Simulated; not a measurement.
Entries from a set of simulations; values are calculated unless marked as measured.

```
! title: Effective band structure of Ag3Sb
! method: DFT, r2SCAN, plane-wave PAW, default files, scalar-relativistic
! program: unnamed code
! settings: cutoff 500 eV, 12×8×8 k-mesh, Fermi-Dirac occupations, smearing width 0.05 eV, photon energies (21.2, 150, 1486.7, 5950) eV, gaussian fwhm 0.35 eV, lorentzian fwhm at zero 0.1 eV, sample temperature 20 K, light linear, analyser angle 54.7 deg from the beam (unpolarised) or the polarisation (linear), emission gaussian fwhm 0.3 eV, DOS k mesh 16×10×10, DOS method tetrahedron, spectral half width 0.05 eV, supercell matrix ([-1, 0, 0], [0, 0, -1], [-1, -2, 0]), primitive lattice ([-2.99, 0.0, 0.0], [1.495, 0.0, -2.6125], [0.0, -4.82, 0.0]) Å, paw
! cost: 1 run, 2.9 min in all on 2 threads of Arm Neoverse V1, shared host (the runs of this entry)
! notes: The database entry behind the starting cell is an old determination (1940). Spin–orbit coupling is left out, which matters for the heavy atoms here.
! least gap of the main run, on its meshes and path: under 0.05 eV or none
! weight of the stored levels near the edges (6 eV each way at most) held by levels of under half a state: 34 %, in 7.9 levels a point
! strongest listed peak within 13 eV of the zero, at 1486.7 eV: 4.7 eV binding, mostly Ag 4d
! strongest listed peak within 13 eV of the zero, at 21.2 eV: 4.7 eV binding, mostly Ag 4d
! Ag 4d centre of the filled part: -5.11 eV (9.9 states an atom)
CELL_PARAMETERS angstrom
2.99000 0.00000 0.00000
0.00000 4.82000 0.00000
0.00000 0.00000 5.22500
ATOMIC_POSITIONS crystal
Sb 0.00000 0.00000 0.00000
Ag 0.50000 0.50000 0.83000
Ag 0.00000 0.50000 0.35000
Ag 0.50000 0.00000 0.50000
```

[Logs are printed without paths, hosts, clocks, repeated set-up lines and the standing remarks that a program may print on its own settings, such as how far it seeks lower states.]

[Hosts, paths, dates, database ids (printed as entryN), source tags and the programs' standing remarks are cut or masked in the printed files.]

[Maps of the electrostatic potential energy from the program leave out the sawtooth potential of an applied field or a dipole correction, so their vacuum need not be flat; work functions include it.]
